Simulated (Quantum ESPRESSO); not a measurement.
## BP (F-43m): what a setting does to the phonons

Which settings are enough for the phonons of BP (F-43m)?

Method: DFT LDA, scalar-relativistic, plane waves, PseudoDojo norm-conserving pseudopotentials, in Quantum ESPRESSO 7.5.

The experiments to compare with:

“Thermal expansion coefficients of high thermal conducting BAs and BP materials” (2019, arxiv:1906.04101) reports for BP, zinc blende, by single-crystal XRD (Mo K-alpha) (metal-flux-grown single crystal, 100 K): lattice constant a (cubic a at 100 K) 4.5383 ± 0.0008 Å.

“Boron phosphide under pressure: in situ study by Raman scattering and X-ray diffraction” (2015, arxiv:1505.05714) reports for BP, zinc blende, by Raman scattering, 514.5 nm, backscattering (synthetic BP; powder or crystal not specified, 300 K): Raman mode (TO at Gamma (T2), ambient spectrum) 794 cm⁻¹ [very weak band; the pressure fit in the same paper quotes about 797 cm-1].

This is a report of a sequence of runs, with most program output left out.

## 1. The structure

The structure is cubic, space group F-43m (No. 216). Conventional cell: a = 4.538 Å, b = 4.538 Å, c = 4.538 Å, α = 90.00°, β = 90.00°, γ = 90.00°. Nearest to B lie 4 P at 1.97 Å. P has 4 B at 1.97 Å nearest. Farther neighbours are not listed.

## 2. A probe with smearing

A cheap run with smearing and empty bands tells whether the crystal has a gap, which decides between fixed occupations and smearing later on.

File probe.in:

```
&CONTROL
  calculation = 'scf'
  prefix      = 'x'
  outdir      = './tmp'
  pseudo_dir  = './pseudo'
  tprnfor     = .true.
  tstress     = .true.
  verbosity   = 'high'
/
&SYSTEM
  ibrav       = 2
  celldm(1)   = 8.57557715
  nat         = 2
  ntyp        = 2
  ecutwfc     = 76.0
  occupations = 'smearing'
  smearing    = 'gaussian'
  degauss     = 0.01
/
&ELECTRONS
  conv_thr         = 1.0d-07
  mixing_beta      = 0.7
  electron_maxstep = 100
/
ATOMIC_SPECIES
 B      10.8100  B.upf
 P      30.9738  P.upf
ATOMIC_POSITIONS crystal
 B      0.000000000   0.000000000   0.000000000
 P      0.250000000   0.250000000   0.250000000
K_POINTS automatic
 6 6 6 0 0 0
```

Launch:

```
$ OMP_NUM_THREADS=1 mpirun -n 4 pw.x -nk 4 -in probe.in > probe.out
```

Elapsed: 2.5 s, on 4 MPI ranks of Arm Neoverse N1, shared host; 9.5 s of CPU time.

This step gave:

| Item | Value |
| --- | --- |
| volume per atom | 11.68 Å³ |
| pressure | -5.466 GPa |
| gap on the k-mesh | 1.315 eV |

A gap of 1.3 eV opens on this mesh, so the crystal is taken as an insulator; the start stands at -5.5 GPa.

## 3. Relaxation

Frequencies change by per cents with a per cent of volume, so the structure is first brought to rest at this level of theory.

File relax.in:

```
&CONTROL
  calculation   = 'vc-relax'
  prefix        = 'x'
  outdir        = './tmp'
  pseudo_dir    = './pseudo'
  tprnfor       = .true.
  tstress       = .true.
  forc_conv_thr = 2.0d-05
  etot_conv_thr = 1.0d-07
  nstep         = 40
/
&SYSTEM
  ibrav       = 2
  celldm(1)   = 8.57557715
  nat         = 2
  ntyp        = 2
  ecutwfc     = 76.0
  occupations = 'fixed'
  nbnd        = 6
/
&ELECTRONS
  conv_thr         = 1.0d-11
  mixing_beta      = 0.7
  electron_maxstep = 100
/
&IONS
/
&CELL
  press_conv_thr = 0.2
/
ATOMIC_SPECIES
 B      10.8100  B.upf
 P      30.9738  P.upf
ATOMIC_POSITIONS crystal
 B      0.000000000   0.000000000   0.000000000
 P      0.250000000   0.250000000   0.250000000
K_POINTS automatic
 12 12 12 0 0 0
```

Launch:

```
$ OMP_NUM_THREADS=1 mpirun -n 4 pw.x -nk 4 -in relax.in > relax.out
```

Elapsed: 34 s, on 4 MPI ranks.

Step by step:

```
step  energy less that of the first step (eV)  largest force (eV/Å)  pressure (GPa)  volume (Å³)
   1                                   0.0000                0.0000           -5.59        23.36
   2                                  -0.0137                0.0000           -0.93        22.70
   3                                  -0.0140                0.0000            0.04        22.58
   4                                  -0.0140                0.0000            0.00        22.58
   5                                  -0.0138                0.0000           -0.01        22.58
```

```
conventional cell, symmetrised  before  after  change
                         a (Å)   4.538  4.487  -1.1 %
                         b (Å)   4.538  4.487  -1.1 %
                         c (Å)   4.538  4.487  -1.1 %
              volume (Å³/atom)   11.68  11.29  -3.3 %
```

Final coordinates:

```cif
data_structure
_symmetry_space_group_name_H-M 'P 1'
_symmetry_Int_Tables_number 1
_cell_length_a 3.1727
_cell_length_b 3.1727
_cell_length_c 3.1727
_cell_angle_alpha 60.000
_cell_angle_beta 60.000
_cell_angle_gamma 60.000
_cell_volume 22.58
loop_
_atom_site_label
_atom_site_type_symbol
_atom_site_fract_x
_atom_site_fract_y
_atom_site_fract_z
_atom_site_occupancy
B1 B 0.00000 0.00000 0.00000 1
P2 P 0.25000 0.25000 0.25000 1
```

The last row of the table of steps is pw.x's closing run on a basis chosen anew for the final cell, so its energy can jump.

This step gave:

| Quantity | Value |
| --- | --- |
| volume per atom | 11.29 Å³ |
| pressure | -0.01400 GPa |
| gap on the k-mesh | 1.157 eV |

The volume changes by -3.3 % from the cell with which this run began.

## 4. Self-consistent run for the response

Perturbation theory inherits every error of the wavefunctions, so the threshold is set near the limit of the arithmetic. With a gap, occupations are fixed, which also allows the response to an electric field.

File scf.in:

```
&CONTROL
  calculation = 'scf'
  prefix      = 'x'
  outdir      = './tmp'
  pseudo_dir  = './pseudo'
  tprnfor     = .true.
  tstress     = .true.
/
&SYSTEM
  ibrav       = 2
  celldm(1)   = 8.47884898
  nat         = 2
  ntyp        = 2
  ecutwfc     = 76.0
  occupations = 'fixed'
  nbnd        = 6
/
&ELECTRONS
  conv_thr         = 1.0d-12
  mixing_beta      = 0.7
  electron_maxstep = 100
/
ATOMIC_SPECIES
 B      10.8100  B.upf
 P      30.9738  P.upf
ATOMIC_POSITIONS crystal
 B      0.000000000   0.000000000   0.000000000
 P      0.250000000   0.250000000   0.250000000
K_POINTS automatic
 12 12 12 0 0 0
```

Launch:

```
$ OMP_NUM_THREADS=1 mpirun -n 4 pw.x -nk 4 -in scf.in > scf.out
```

The job ended after 8.8 s (4 MPI ranks; 35 s of CPU time).

The cell stands at -0.014 GPa, close enough for phonons.

## 5. Linear response at Γ

At q = 0 one unit cell holds all displacements; symmetry groups them into irreducible representations that are solved one by one. The response to a field gives ε∞ and the Born charges, which polar modes need.

File ph.in:

```
phonons
&INPUTPH
  prefix = 'x'
  outdir = './tmp'
  fildyn = 'g.dyn'
  tr2_ph = 1.0d-18
  epsil  = .true.
/
0.000000000000 0.000000000000 0.000000000000
```

Launch:

```
$ OMP_NUM_THREADS=1 mpirun -n 4 ph.x -nk 4 -in ph.in > ph.out
```

The job ended after 1.8 min (4 MPI ranks).

This step gave:

```yaml
miss_of_the_charge_sum_rule: 0.003640 e
largest_acoustic_frequency_at_the_zone_centre_before_the_sum_rule: -0.52 cm⁻¹
highest_optical_zone_centre_mode_no_lo_to_term: 821.4 cm⁻¹
lowest_optical_zone_centre_mode: 821.4 cm⁻¹
mean_high_frequency_dielectric_constant: 9.159
largest_born_charge_in_size_third_of_the_trace: 0.6457 e
```

Born charge (rows field, columns displacement), before the sum rule (e), principal values of the symmetric part by kind of site:

```
atom  atoms with these values      low   middle     high     mean
  B1                        1  -0.6457  -0.6457  -0.6457  -0.6457
  P2                        1   0.6421   0.6421   0.6421   0.6421
```

In full for P2:

```
0.6421 0.0000 0.0000
0.0000 0.6421 0.0000
0.0000 0.0000 0.6421
```

High-frequency dielectric tensor:

```
9.16 0.00 0.00
0.00 9.16 0.00
0.00 0.00 9.16
```

The acoustic modes at Γ come out as far as 0.5 cm⁻¹ from zero, where they should vanish, a small numerical error; the Born charges miss their sum rule by 0.0036 e, which is good.

## 6. Zone-centre analysis

A rigid shift of the crystal must cost nothing, but grids and finite bases break this; the acoustic sum rule is imposed before the matrix is diagonalised again. With Born charges the intensities follow, and the static dielectric tensor.

File dynmat.in:

```
&INPUT
  fildyn = 'g.dyn'
  asr    = 'simple'
  fileig = 'dynmat.eig'
  lperm  = .true.
/
```

Launch:

```
$ dynmat.x -in dynmat.in > dynmat.out
```

Wall time 0.48 s (1 thread).

This step gave:

```
mean static dielectric constant : 9.326
```

Unit eigenvectors of the mass-weighted matrix after the sum rule; no LO-TO term. The modes at Γ (shares of kinetic energy by element, %):

```
mode  frequency (cm⁻¹)  symmetry  B %  P %
   1               0.0  acoustic   26   74
   2               0.0  acoustic   26   74
   3               0.0  acoustic   26   74
   4             821.4        T2   74   26
   5             821.4        T2   74   26
   6             821.4        T2   74   26
```

Displacements in mode 5 (821.4 cm⁻¹), the largest set to 1:
```
B1   0.00  0.00  1.00
P2   0.00  0.00 -0.35
```

Degenerate modes summed, no LO-TO term. Infrared lines, with heights relative to the strongest:

```
position (cm⁻¹)  lines merged  label  IR intensity, relative
            821             3     T2                     100
```

Static dielectric tensor (ions relaxed, fixed cell):

```
9.33 0.00 0.00
0.00 9.33 0.00
0.00 0.00 9.33
```

The rule moves no optical mode by more than 0.1 cm⁻¹.

## 7. The LO-TO splitting (1 0 0)

A longitudinal polar mode sets up a macroscopic field that stiffens it; the term hangs on the direction from which q goes to zero.

File dynmat.in:

```
&INPUT
  fildyn = 'g.dyn'
  asr    = 'simple'
  fileig = 'dynmat.eig'
  q(1)   = 1.0
  q(2)   = 0.0
  q(3)   = 0.0
/
```

Launch:

```
$ dynmat.x -in dynmat.in > dynmat.out
```

Run time: 0.48 s. Hardware: 1 thread.

Read from the output:

```
highest mode moved by the LO-TO term : 828.8 cm⁻¹
```

Zone-centre frequencies as printed; negative means imaginary. Modes:

```
mode  frequency (cm⁻¹)
   1                 0
   2                 0
   3                 0
   4             821.4
   5             821.4
   6             828.8
```

The field moves one mode, from 821 to 829 cm⁻¹; the others stay.

## 8. Ground state, cutoff 27 Ry

Energy, stress and frequencies converge at unlike rates, so the cutoff is scanned on the frequencies themselves.

Changes to scf.in since step 4:

```diff
@@ -13,3 +13,3 @@
   ntyp        = 2
-  ecutwfc     = 76.0
+  ecutwfc     = 27.0
   occupations = 'fixed'
```

Launch:

```
$ OMP_NUM_THREADS=1 mpirun -n 4 pw.x -nk 4 -in scf.in > scf.out
```

Wall time 1.8 s (4 MPI ranks); 6.8 s of CPU time.

## 9. Zone-centre response, cutoff 27 Ry

It starts from a fresh copy of the ground state of step 8.

Changes to ph.in since step 5:

```diff
@@ -4,3 +4,3 @@
   outdir = './tmp'
-  fildyn = 'g.dyn'
+  fildyn = 's.dyn'
   tr2_ph = 1.0d-18
```

Launch:

```
$ OMP_NUM_THREADS=1 mpirun -n 4 ph.x -nk 4 -in ph.in > ph.out
```

Run time: 12 s. Hardware: 4 MPI ranks.

## 10. Ground state, cutoff 38 Ry

Changes to scf.in since step 8:

```diff
@@ -13,3 +13,3 @@
   ntyp        = 2
-  ecutwfc     = 27.0
+  ecutwfc     = 38.0
   occupations = 'fixed'
```

Launch:

```
$ OMP_NUM_THREADS=1 mpirun -n 4 pw.x -nk 4 -in scf.in > scf.out
```

Run time: 3.1 s. Hardware: 4 MPI ranks; 12 s of CPU time.

## 11. Zone-centre response, cutoff 38 Ry

It starts from a fresh copy of the ground state of step 10.

ph.in is that of step 9.

Launch:

```
$ OMP_NUM_THREADS=1 mpirun -n 4 ph.x -nk 4 -in ph.in > ph.out
```

Elapsed: 32 s, on 4 MPI ranks; 2.2 min of CPU time.

## 12. Ground state, cutoff 49 Ry

Changes to scf.in since step 10:

```diff
@@ -13,3 +13,3 @@
   ntyp        = 2
-  ecutwfc     = 38.0
+  ecutwfc     = 49.0
   occupations = 'fixed'
```

Launch:

```
$ OMP_NUM_THREADS=1 mpirun -n 4 pw.x -nk 4 -in scf.in > scf.out
```

It took 5 s on 4 MPI ranks.

## 13. Zone-centre response, cutoff 49 Ry

It starts from a fresh copy of the ground state of step 12.

ph.in is that of step 11.

Launch:

```
$ OMP_NUM_THREADS=1 mpirun -n 4 ph.x -nk 4 -in ph.in > ph.out
```

Wall time 58 s (4 MPI ranks).

## 14. Self-consistent run for the response, cutoff 61 Ry

Changes to scf.in since step 12:

```diff
@@ -13,3 +13,3 @@
   ntyp        = 2
-  ecutwfc     = 49.0
+  ecutwfc     = 61.0
   occupations = 'fixed'
```

Launch:

```
$ OMP_NUM_THREADS=1 mpirun -n 4 pw.x -nk 4 -in scf.in > scf.out
```

The job ended after 5.8 s (4 MPI ranks; 23 s of CPU time).

## 15. Linear response at Γ, cutoff 61 Ry

It starts from a fresh copy of the ground state of step 14.

ph.in is that of step 13.

Launch:

```
$ OMP_NUM_THREADS=1 mpirun -n 4 ph.x -nk 4 -in ph.in > ph.out
```

Wall time 63 s (4 MPI ranks); 4.2 min of CPU time.

The highest optical mode without the LO-TO term lies at 821.5 cm⁻¹, -0.0 from the run before.

## 16. Linear response at Γ, cutoff 76 Ry

It starts from a fresh copy of the ground state of step 4.

ph.in is that of step 15.

Wall time 1.8 min (4 MPI ranks); 7.4 min of CPU time.

The highest optical mode without the LO-TO term lies at 821.4 cm⁻¹, -0.2 from the run before.

## 17. Self-consistent run for the response, cutoff 95 Ry

Changes to scf.in since step 14:

```diff
@@ -13,3 +13,3 @@
   ntyp        = 2
-  ecutwfc     = 61.0
+  ecutwfc     = 95.0
   occupations = 'fixed'
```

Launch:

```
$ OMP_NUM_THREADS=1 mpirun -n 4 pw.x -nk 4 -in scf.in > scf.out
```

Run time: 12 s. Hardware: 4 MPI ranks; 46 s of CPU time.

## 18. Zone-centre response, cutoff 95 Ry

It starts from a fresh copy of the ground state of step 17.

ph.in is that of step 16.

Launch:

```
$ OMP_NUM_THREADS=1 mpirun -n 4 ph.x -nk 4 -in ph.in > ph.out
```

The job ended after 2.4 min (4 MPI ranks).

The highest optical mode without the LO-TO term lies at 821.3 cm⁻¹, -0.0 from the run before.

## 19. The series together: ecutwfc

No sum rule. Series, by row:

```
ecutwfc (Ry)  mode 1 (cm⁻¹)  mode 2 (cm⁻¹)  mode 3 (cm⁻¹)  mode 4 (cm⁻¹)  mode 5 (cm⁻¹)  mode 6 (cm⁻¹)  mean ε∞  pressure (GPa)  CPU time (s)
          27          -0.69          -0.69          -0.69            822            822            822    9.307              -5          54.1
          38          -0.56          -0.56          -0.56          822.8          822.8          822.8     9.21           -2.36         141.5
          49           -0.5           -0.5           -0.5          821.6          821.6          821.6    9.172           -1.11         252.1
          61          -0.55          -0.55          -0.55          821.5          821.5          821.5    9.162           -0.35         274.8
          76          -0.52          -0.52          -0.52          821.4          821.4          821.4    9.159           -0.01           477
          95          -0.55          -0.55          -0.55          821.3          821.3          821.3    9.159            0.03         628.7
```

Shifts of the modes along the series. Table of frequency less that of the tightest run, optical mode 1 by ecutwfc:

```
ecutwfc (Ry)  frequency less that of the tightest run, optical mode 1 (cm⁻¹)
        27.0                                                             0.7
        38.0                                                             1.5
        49.0                                                            0.27
        61.0                                                            0.23
        76.0                                                            0.04
        95.0                                                               0
```

The optical modes lie up to 1.5 cm⁻¹ from the reference run of the series, and 0.04 cm⁻¹ in the run next to it. These are the frequencies of ph.x before the sum rule.

## 20. Self-consistent run for the response, k mesh 2×2×2

Changes to scf.in since step 17:

```diff
@@ -13,3 +13,3 @@
   ntyp        = 2
-  ecutwfc     = 95.0
+  ecutwfc     = 76.0
   occupations = 'fixed'
@@ -29,2 +29,2 @@
 K_POINTS automatic
- 12 12 12 0 0 0
+ 2 2 2 0 0 0
```

Launch:

```
$ OMP_NUM_THREADS=1 mpirun -n 4 pw.x -nk 2 -in scf.in > scf.out
```

Elapsed: 1.6 s, on 4 MPI ranks.

## 21. Zone-centre response, k mesh 2×2×2

The response is a sum over the zone, so the k mesh is scanned at a fixed cell.

It starts from a fresh copy of the ground state of step 20.

ph.in is that of step 18.

Launch:

```
$ OMP_NUM_THREADS=1 mpirun -n 4 ph.x -nk 2 -in ph.in > ph.out
```

The job ended after 10 s (4 MPI ranks; 40 s of CPU time).

## 22. Ground state, k mesh 3×3×3

Changes to scf.in since step 20:

```diff
@@ -29,2 +29,2 @@
 K_POINTS automatic
- 2 2 2 0 0 0
+ 3 3 3 0 0 0
```

Launch:

```
$ OMP_NUM_THREADS=1 mpirun -n 4 pw.x -nk 4 -in scf.in > scf.out
```

Wall time 1.8 s (4 MPI ranks).

## 23. Linear response at Γ, k mesh 3×3×3

It starts from a fresh copy of the ground state of step 22.

ph.in is that of step 21.

Launch:

```
$ OMP_NUM_THREADS=1 mpirun -n 4 ph.x -nk 4 -in ph.in > ph.out
```

The job ended after 9.6 s (4 MPI ranks; 38 s of CPU time).

## 24. Ground state, k mesh 4×4×4

Changes to scf.in since step 22:

```diff
@@ -29,2 +29,2 @@
 K_POINTS automatic
- 3 3 3 0 0 0
+ 4 4 4 0 0 0
```

Launch:

```
$ OMP_NUM_THREADS=1 mpirun -n 4 pw.x -nk 4 -in scf.in > scf.out
```

It took 2.2 s on 4 MPI ranks.

## 25. Zone-centre response, k mesh 4×4×4

It starts from a fresh copy of the ground state of step 24.

ph.in is that of step 23.

Launch:

```
$ OMP_NUM_THREADS=1 mpirun -n 4 ph.x -nk 4 -in ph.in > ph.out
```

Wall time 16 s (4 MPI ranks).

## 26. Self-consistent run for the response, k mesh 6×6×6

Changes to scf.in since step 24:

```diff
@@ -29,2 +29,2 @@
 K_POINTS automatic
- 4 4 4 0 0 0
+ 6 6 6 0 0 0
```

Launch:

```
$ OMP_NUM_THREADS=1 mpirun -n 4 pw.x -nk 4 -in scf.in > scf.out
```

The job ended after 3.2 s (4 MPI ranks).

## 27. Linear response at Γ, k mesh 6×6×6

It starts from a fresh copy of the ground state of step 26.

ph.in is that of step 25.

Launch:

```
$ OMP_NUM_THREADS=1 mpirun -n 4 ph.x -nk 4 -in ph.in > ph.out
```

Wall time 27 s (4 MPI ranks).

## 28. Ground state, k mesh 8×8×8

Changes to scf.in since step 26:

```diff
@@ -29,2 +29,2 @@
 K_POINTS automatic
- 6 6 6 0 0 0
+ 8 8 8 0 0 0
```

Launch:

```
$ OMP_NUM_THREADS=1 mpirun -n 4 pw.x -nk 4 -in scf.in > scf.out
```

The job ended after 4.6 s (4 MPI ranks; 18 s of CPU time).

## 29. Linear response at Γ, k mesh 8×8×8

It starts from a fresh copy of the ground state of step 28.

ph.in is that of step 27.

Launch:

```
$ OMP_NUM_THREADS=1 mpirun -n 4 ph.x -nk 4 -in ph.in > ph.out
```

Elapsed: 51 s, on 4 MPI ranks; 3.4 min of CPU time.

## 30. Zone-centre response, k mesh 12×12×12

It starts from a fresh copy of the ground state of step 4.

ph.in is that of step 29.

Wall time 1.8 min (4 MPI ranks).

The highest optical mode without the LO-TO term lies at 821.4 cm⁻¹, -0.3 from the run before.

## 31. Ground state, k mesh 16×16×16

Changes to scf.in since step 28:

```diff
@@ -29,2 +29,2 @@
 K_POINTS automatic
- 8 8 8 0 0 0
+ 16 16 16 0 0 0
```

Launch:

```
$ OMP_NUM_THREADS=1 mpirun -n 4 pw.x -nk 4 -in scf.in > scf.out
```

The job ended after 17 s (4 MPI ranks; 67 s of CPU time).

## 32. Linear response at Γ, k mesh 16×16×16

It starts from a fresh copy of the ground state of step 31.

ph.in is that of step 30.

Launch:

```
$ OMP_NUM_THREADS=1 mpirun -n 4 ph.x -nk 4 -in ph.in > ph.out
```

Wall time 3.6 min (4 MPI ranks); 14 min of CPU time.

The highest optical mode without the LO-TO term lies at 821.4 cm⁻¹, +0.0 from the run before.

(Continued in part 2 of 3.)

[Host names and launcher messages were left out of these logs when they were recorded.]

[Logs are printed without paths, hosts, clocks, repeated set-up lines and the standing remarks that a program may print on its own settings, such as how far it seeks lower states.]

[Hosts, paths, dates, database ids (printed as entryN), source tags and the programs' standing remarks are cut or masked in the printed files.]
